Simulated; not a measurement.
# Direct or indirect: BeS (F-43m)

```
CELL_PARAMETERS angstrom
0.00000 2.42500 2.42500
2.42500 0.00000 2.42500
2.42500 2.42500 0.00000
ATOMIC_POSITIONS crystal
S 0.75000 0.75000 0.75000
Be 0.00000 0.00000 0.00000
```

Method: PBE, independent particles, without spin-orbit coupling, line width 0.1 eV (Gaussian). The band structure gives a fundamental gap of 3.11 eV. The spectrum of vertical transitions near the edge:

```tsv
E (eV)	Im ε, E ∥ xyz
2.64	0.00
2.82	0.00
3.00	0.00
3.18	0.00
3.36	0.00
3.54	0.00
3.72	0.00
3.90	0.00
4.08	0.00
4.26	0.00
4.44	0.00
4.62	0.00
4.80	0.00
4.98	0.00
5.16	0.00
5.34	0.00
5.52	0.26
5.70	3.01
5.88	6.60
6.06	10.62
6.24	12.45
6.42	14.69
6.60	18.25
6.78	21.98
```

(1) Is the gap direct or indirect, and about where do vertical transitions set in?

## Answers

(1) Indirect, by the band path, whose least direct gap is 5.65 eV. The curves fit this: they stay near zero above 3.11 eV and rise only from about 5.7 eV, though a forbidden direct transition would look alike. Lines are broadened by 0.1 eV, which spreads the edge, and phonons, which would give weak absorption from the fundamental gap up, are left out.

Run times and hardware (PBE, BeS, 2 atoms, k-mesh 8×8×8, cutoff 420 eV), all on 4 threads of Intel Xeon Platinum 8488C (Sapphire Rapids), shared host:

| run | dense mesh | wall time |
| --- | --- | --- |
| SCF and bands | – | 6.5 s |
| SCF and optical response | 10×10×10 | 2.4 s |

[Logs are printed without paths, hosts, clocks, repeated set-up lines and the standing remarks that a program may print on its own settings, such as how far it seeks lower states.]
